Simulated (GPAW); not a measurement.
## Near-edge structure at the O K edge of AlWO4 (Cmmm)

How does the O K edge of AlWO4 (Cmmm) move when the bonds are compressed or stretched?

Method: X-ray absorption from dipole matrix elements to empty bands, plane-wave PAW LDA, without spin-orbit coupling, in GPAW 26.7.0.

**1. Set-up**

Symmetry: Cmmm, No. 65, orthorhombic system. The conventional cell has a = 6.343 Å, b = 6.643 Å, c = 2.822 Å, α = 90.00°, β = 90.00°, γ = 90.00°. W has 6 O at 1.91 to 2.01 Å nearest. Nearest to Al lie 6 O at 1.89 Å. Nearest to O lie 1 Al at 1.89 Å and 2 W at 2.01 Å. Nearest to O lie 2 Al at 1.89 Å and 1 W at 1.91 Å. Farther neighbours and most contacts between anions are not listed.

As a file:

```cif
data_structure
_symmetry_space_group_name_H-M 'P 1'
_symmetry_Int_Tables_number 1
_cell_length_a 4.5928
_cell_length_b 4.5928
_cell_length_c 2.8222
_cell_angle_alpha 90.000
_cell_angle_beta 90.000
_cell_angle_gamma 92.646
_cell_volume 59.47
loop_
_atom_site_label
_atom_site_type_symbol
_atom_site_fract_x
_atom_site_fract_y
_atom_site_fract_z
_atom_site_occupancy
W1 W 0.00000 0.00000 0.50000 1
Al2 Al 0.50000 0.50000 0.00000 1
O3 O 0.21529 0.78471 0.00000 1
O4 O 0.78471 0.21529 0.00000 1
O5 O 0.69830 0.69830 0.50000 1
O6 O 0.30170 0.30170 0.50000 1
```

**2. Ground state of the crystal**

A plain self-consistent run shows whether there is a gap, which decides the set-up of the core-hole run.

Input file scf.py:

```python
import numpy as np
from ase import Atoms
from ase.parallel import parprint, paropen
from gpaw import GPAW, PW, FermiDirac, Mixer, MixerDif, setup_paths
from gpaw.test import gen
setup_paths.insert(0, '.')
gen('O', name='nch1s', xcname='LDA', corehole=(1, 0, 0), write_xml=True)
from gpaw.mpi import world
world.barrier()

atoms = Atoms('WAlO4',
    cell=[[3.17173431, -3.32172528, 0],
     [3.17173431, 3.32172528, 0],
     [0, 0, 2.82216346]],
    scaled_positions=[[0, 0, 0.5],
     [0.5, 0.5, 0],
     [0.21529261, 0.78470739, 0],
     [0.78470739, 0.21529261, 0],
     [0.69829635, 0.69829635, 0.5],
     [0.30170365, 0.30170365, 0.5]],
    pbc=True)
atoms.calc = calc = GPAW(legacy_gpaw=True, mode=PW(500), xc='LDA', setups={2: 'nch1s'},
    kpts={'size': (6, 6, 9), 'gamma': True}, occupations=FermiDirac(0.05),
    charge=0, mixer=Mixer(0.1, 5, 50), maxiter=150,
    convergence={'density': 0.0001}, txt='scf.txt')
energy = atoms.get_potential_energy() + calc.get_reference_energy()
ef = calc.get_fermi_level()
out = dict(energy=energy, fermi=ef, forces=atoms.get_forces().tolist())
parprint(f'all-electron energy {energy:.4f} eV, Fermi level {ef:.4f} eV')
ev = np.array([[calc.get_eigenvalues(k, s) for k in range(len(calc.get_ibz_k_points()))] for s in range(calc.get_number_of_spins())])
out['homo'], out['lumo'], out['counts'] = ev[ev < ef].max(), ev[ev > ef].min(), sorted(set((ev < ef).sum((0, 2)).tolist()))
out['filled'] = (ev[:, 0] < ef).sum(1).tolist()
import json
with paropen('out.json', 'w') as f:
    json.dump(out, f)
```

On the command line:

```
> OMP_NUM_THREADS=1 mpirun -n 2 gpaw python scf.py
```

Numbers of over 12 decimals in the logs are rounded to 6 here.

Log:

```text
Input parameters:
  convergence: {density: 0.0001}
  kpts: {gamma: True,
         size: (6, 6, 9)}
  maxiter: 150
  mixer: {backend: pulay,
          beta: 0.1,
          method: separate,
          nmaxold: 5,
          weight: 50}
  mode: {ecut: 500.0,
         name: pw}
  occupations: {fixmagmom: False,
                name: fermi-dirac,
                width: 0.05}
  setups: {2: nch1s}

Initialize ...

[... PAW data sets ...]

Reference energy: -453206.159794  # eV

Spin-paired calculation

[... convergence settings ...]
Symmetries present (total): 4
  [... symmetry matrices ...]

324 k-points: 6 x 6 x 9 Monkhorst-Pack grid + [1/12,1/12,0.000000]
65 k-points in the irreducible part of the Brillouin zone
       k-points in crystal coordinates                weights
   0:     0.00000000    0.00000000    0.00000000          1/324
   1:     0.00000000    0.00000000    0.11111111          2/324
   2:     0.00000000    0.00000000    0.22222222          2/324
   3:     0.00000000    0.00000000    0.33333333          2/324
   4:     0.00000000    0.00000000    0.44444444          2/324
   5:     0.16666667   -0.16666667    0.00000000          2/324
   6:     0.16666667   -0.16666667    0.11111111          4/324
   7:     0.16666667   -0.16666667    0.22222222          4/324
   8:     0.16666667   -0.16666667    0.33333333          4/324
   9:     0.16666667   -0.16666667    0.44444444          4/324
          ...
  64:     0.50000000    0.50000000    0.44444444          2/324

Wave functions: Plane wave expansion
  Cutoff energy: 500.000 eV
  Number of coefficients (min, max): 1495, 1531
  Pulay-stress correction: 0.000000 eV/Ang^3 (de/decut=0.000000)
  Using FFTW library
  Wavefunction extrapolation:
    Improved wavefunction reuse through dual PAW basis

Occupation numbers: Fermi-Dirac:
  width: 0.0500  # eV

Eigensolver
   Davidson(niter=2)

Densities:
  Coarse grid: 24*24*15 grid
  Fine grid: 48*48*30 grid
  Total Charge: 0.000000

Density mixing:
  Method: separate
  Backend: pulay
  Linear mixing parameter: 0.1
  old densities: 5
  Width of damping distribution: 1.1
  Damping of long wavelength oscillations: 50

[... Hamiltonian set-up ...]
Number of atoms: 6
Number of atomic orbitals: 33
Number of bands in calculation: 29
Number of valence electrons: 41
Bands to converge: occupied

... initialized

Initializing position-dependent things.

Density initialized from atomic densities
Creating initial wave functions:
  29 bands from LCAO basis set

        W    O      O
                  O
                Al
               O

Atomic positions and initial magnetic moments

Positions:
   0 W      0.000000    0.000000    1.411082    ( 0.0000,  0.0000,  0.0000)
   1 Al     3.171734    0.000000    0.000000    ( 0.0000,  0.0000,  0.0000)
   2 O      3.171734    1.891439    0.000000    ( 0.0000,  0.0000,  0.0000)
   3 O      3.171734   -1.891439    0.000000    ( 0.0000,  0.0000,  0.0000)
   4 O      4.429621   -0.000000    1.411082    ( 0.0000,  0.0000,  0.0000)
   5 O      1.913848   -0.000000    1.411082    ( 0.0000,  0.0000,  0.0000)

Unit cell:
           periodic     x           y           z      points  spacing
  1. axis:    yes    3.171734   -3.321725    0.000000    24     0.1912
  2. axis:    yes    3.171734    3.321725    0.000000    24     0.1912
  3. axis:    yes    0.000000    0.000000    2.822163    15     0.1881

  Lengths:   4.592794   4.592794   2.822163
  Angles:   90.000000  90.000000  92.646454

Effective grid spacing dv^(1/3) = 0.1902

iter:   1   -60.940281
iter:   2   -57.323456   -1.11  -0.86
iter:   3   -54.735846   -0.77  -0.99
iter:   4   -54.632494   -2.55  -1.36
iter:   5   -54.690368   -1.79  -1.38
iter:   6   -54.573413   -1.92  -1.75
iter:   7   -54.518362   -2.66  -1.97
iter:   8   -54.516788   -4.52  -2.72
iter:   9   -54.516799c  -4.78  -3.01
iter:  10   -54.517098c  -4.51  -3.12
iter:  11   -54.516749c  -5.00  -3.06
iter:  12   -54.516732c  -6.00  -3.51
iter:  13   -54.516713c  -6.38  -3.55
iter:  14   -54.516709c  -6.97  -4.15c
iter:  15   -54.516707c  -7.93c -4.36c

Converged after 15 iterations.

Dipole moment: (-0.000000, 0.000000, -0.000000) |e|*Ang

Energy contributions relative to reference atoms: (reference = -453206.159794)

Kinetic:        +30.850637
Potential:      -33.096607
External:        +0.000000
XC:             -52.308753
Entropy (-ST):   -0.019153
Local:           +0.047592
SIC:             +0.000000
--------------------------
Free energy:    -54.526284
Extrapolated:   -54.516707

Showing only first 2 kpts
 Kpt  Band  Eigenvalues  Occupancy
  0    18      5.76561    2.00000
  0    19      6.54739    2.00000
  0    20      6.83527    2.00000
  0    21      9.86383    0.00000

  1    18      5.63179    2.00000
  1    19      6.42628    2.00000
  1    20      7.43825    2.00000
  1    21      9.80303    0.00000

Fermi level: 8.60093

No gap
No difference between direct/indirect transitions

Forces in eV/Ang:
  0 W     0.00000    0.00000    0.00000
  1 Al    0.00000   -0.00000    0.00000
  2 O     0.00000    0.61903    0.00000
  3 O     0.00000   -0.61903    0.00000
  4 O     0.63310   -0.00000    0.00000
  5 O    -0.63310   -0.00000    0.00000
Scalar-relativistic atomic LDA calculation for O (Oxygen, Z=8)
Core hole in 1s state (1s occupation: 2.0)
300 radial gridpoints.
|------------------------------------------------|
|------------------------------------------------|
[... the atom generator's iteration count ...]

Energy contributions:
-------------------------
Kinetic:      +74.266897
XC:            -7.772280
Potential:   -141.018865
-------------------------
Total:        -74.524248

state      eigenvalue         ekin         rmax
-----------------------------------------------
1s^2.0 :   -18.772897    28.821965        0.130
2s^2.0 :    -0.872866     3.204810        0.874
2p^4.0 :    -0.337925     2.553337        0.813
-----------------------------------------------
(units: Bohr and Hartree)

Generating PAW setup
Kinetic energy of the core from tauc = 57.689706
Cutoffs:
rc(s)=1.300
rc(p)=1.130
rc(d)=1.170
rc(vbar)=1.300
rc(comp)=1.260
rc(nct)=1.300

Kinetic energy of the core states: 57.643930
Charge: 0.0
Core electrons: 2.0
Valence electrons: 6.0
Pseudo-core charge: 0.000776
Shape function alpha=6.299
Pseudo-electron charge 5.666261
state    eigenvalue         norm
--------------------------------
2s(2) :    -0.872866     1.079797
*s    :     0.127134
2p(4) :    -0.337925     0.876472
*p    :     0.662075
*d    :     0.000000
--------------------------------

Diagonalizing with gridspacing h=0.050

state   all-electron     PAW
-------------------------------
2s:      -0.872866    -0.873954
2p:      -0.337925    -0.341740
*d:                    0.050276
*f:                    0.077289
-------------------------------
all-electron energy -453260.6765 eV, Fermi level 8.6009 eV
```

Run time: 23 s. Hardware: 2 MPI ranks of Arm Neoverse V2, shared host; peak memory 0.23 GiB.

The mesh shows no gap, so the system is treated as a metal and the core electron is put at the Fermi level (neutral cell).

**3. Reference energy of the supercell**

The photon energy needs a difference of total energies, so the cell and mesh of the coming hole run are first run without a hole.

Changes to scf.py since step 2:

```diff
@@ -10,15 +10,21 @@
 
-atoms = Atoms('WAlO4',
-    cell=[[3.17173431, -3.32172528, 0],
-     [3.17173431, 3.32172528, 0],
-     [0, 0, 2.82216346]],
-    scaled_positions=[[0, 0, 0.5],
+atoms = Atoms('W2Al2O8',
+    cell=[[3.17173431, -3.32172528, 2.82216346],
+     [3.17173431, 3.32172528, 2.82216346],
+     [-3.17173431, 3.32172528, 2.82216346]],
+    scaled_positions=[[0.25, 0, 0.25],
+     [0.75, 0, 0.75],
+     [0, 0.5, 0.5],
      [0.5, 0.5, 0],
+     [0.71529261, 0.78470739, 0.5],
      [0.21529261, 0.78470739, 0],
+     [0.28470739, 0.21529261, 0.5],
      [0.78470739, 0.21529261, 0],
-     [0.69829635, 0.69829635, 0.5],
-     [0.30170365, 0.30170365, 0.5]],
+     [0.25, 0.69829635, 0.55170365],
+     [0.75, 0.69829635, 0.05170365],
+     [0.25, 0.30170365, 0.94829635],
+     [0.75, 0.30170365, 0.44829635]],
     pbc=True)
-atoms.calc = calc = GPAW(legacy_gpaw=True, mode=PW(500), xc='LDA', setups={2: 'nch1s'},
-    kpts={'size': (6, 6, 9), 'gamma': True}, occupations=FermiDirac(0.05),
+atoms.calc = calc = GPAW(legacy_gpaw=True, mode=PW(500), xc='LDA', setups={4: 'nch1s'},
+    kpts={'size': (4, 4, 4), 'gamma': True}, occupations=FermiDirac(0.1),
     charge=0, mixer=Mixer(0.1, 5, 50), maxiter=150,
```

Log:

```text
Input parameters:
  convergence: {density: 0.0001}
  kpts: {gamma: True,
         size: (4, 4, 4)}
  maxiter: 150
  mixer: {backend: pulay,
          beta: 0.1,
          method: separate,
          nmaxold: 5,
          weight: 50}
  mode: {ecut: 500.0,
         name: pw}
  occupations: {fixmagmom: False,
                name: fermi-dirac,
                width: 0.1}
  setups: {4: nch1s}

Initialize ...

[...]
2s(2) :    -0.872866     1.079797
*s    :     0.127134
2p(4) :    -0.337925     0.876472
*p    :     0.662075
*d    :     0.000000
--------------------------------

Diagonalizing with gridspacing h=0.050

state   all-electron     PAW
-------------------------------
2s:      -0.872866    -0.873954
2p:      -0.337925    -0.341740
*d:                    0.050276
*f:                    0.077289
-------------------------------
all-electron energy -906521.3672 eV, Fermi level 8.6591 eV
[key lines of the parts left out:]
Converged after 16 iterations.
Dipole moment: (-0.000000, 0.000000, 0.000000) |e|*Ang
Free energy:   -109.098481
Fermi level: 8.65910
```

Wall time 37 s (2 MPI ranks); peak memory 0.27 GiB; 74 s of CPU time.

Reference energy: -906521.367 eV with the cores included.

[end of part 1 of 3]

[Banner, clock and machine lines of the logs are left out without a mark of their own.]

[Logs are printed without paths, hosts, clocks, repeated set-up lines and the standing remarks that a program may print on its own settings, such as how far it seeks lower states.]

[Hosts, paths, dates, database ids (printed as entryN), source tags and the programs' standing remarks are cut or masked in the printed files.]

[Lists of maxima count a maximum above −3 eV only where it reaches 4 % of the highest in the window and stands out from its surroundings by 2 % of it (1.5 % where it reaches 55 %); shoulders and weaker maxima are passed over, and of the rest the first, up to two pre-edge ones and the few strongest are named.]
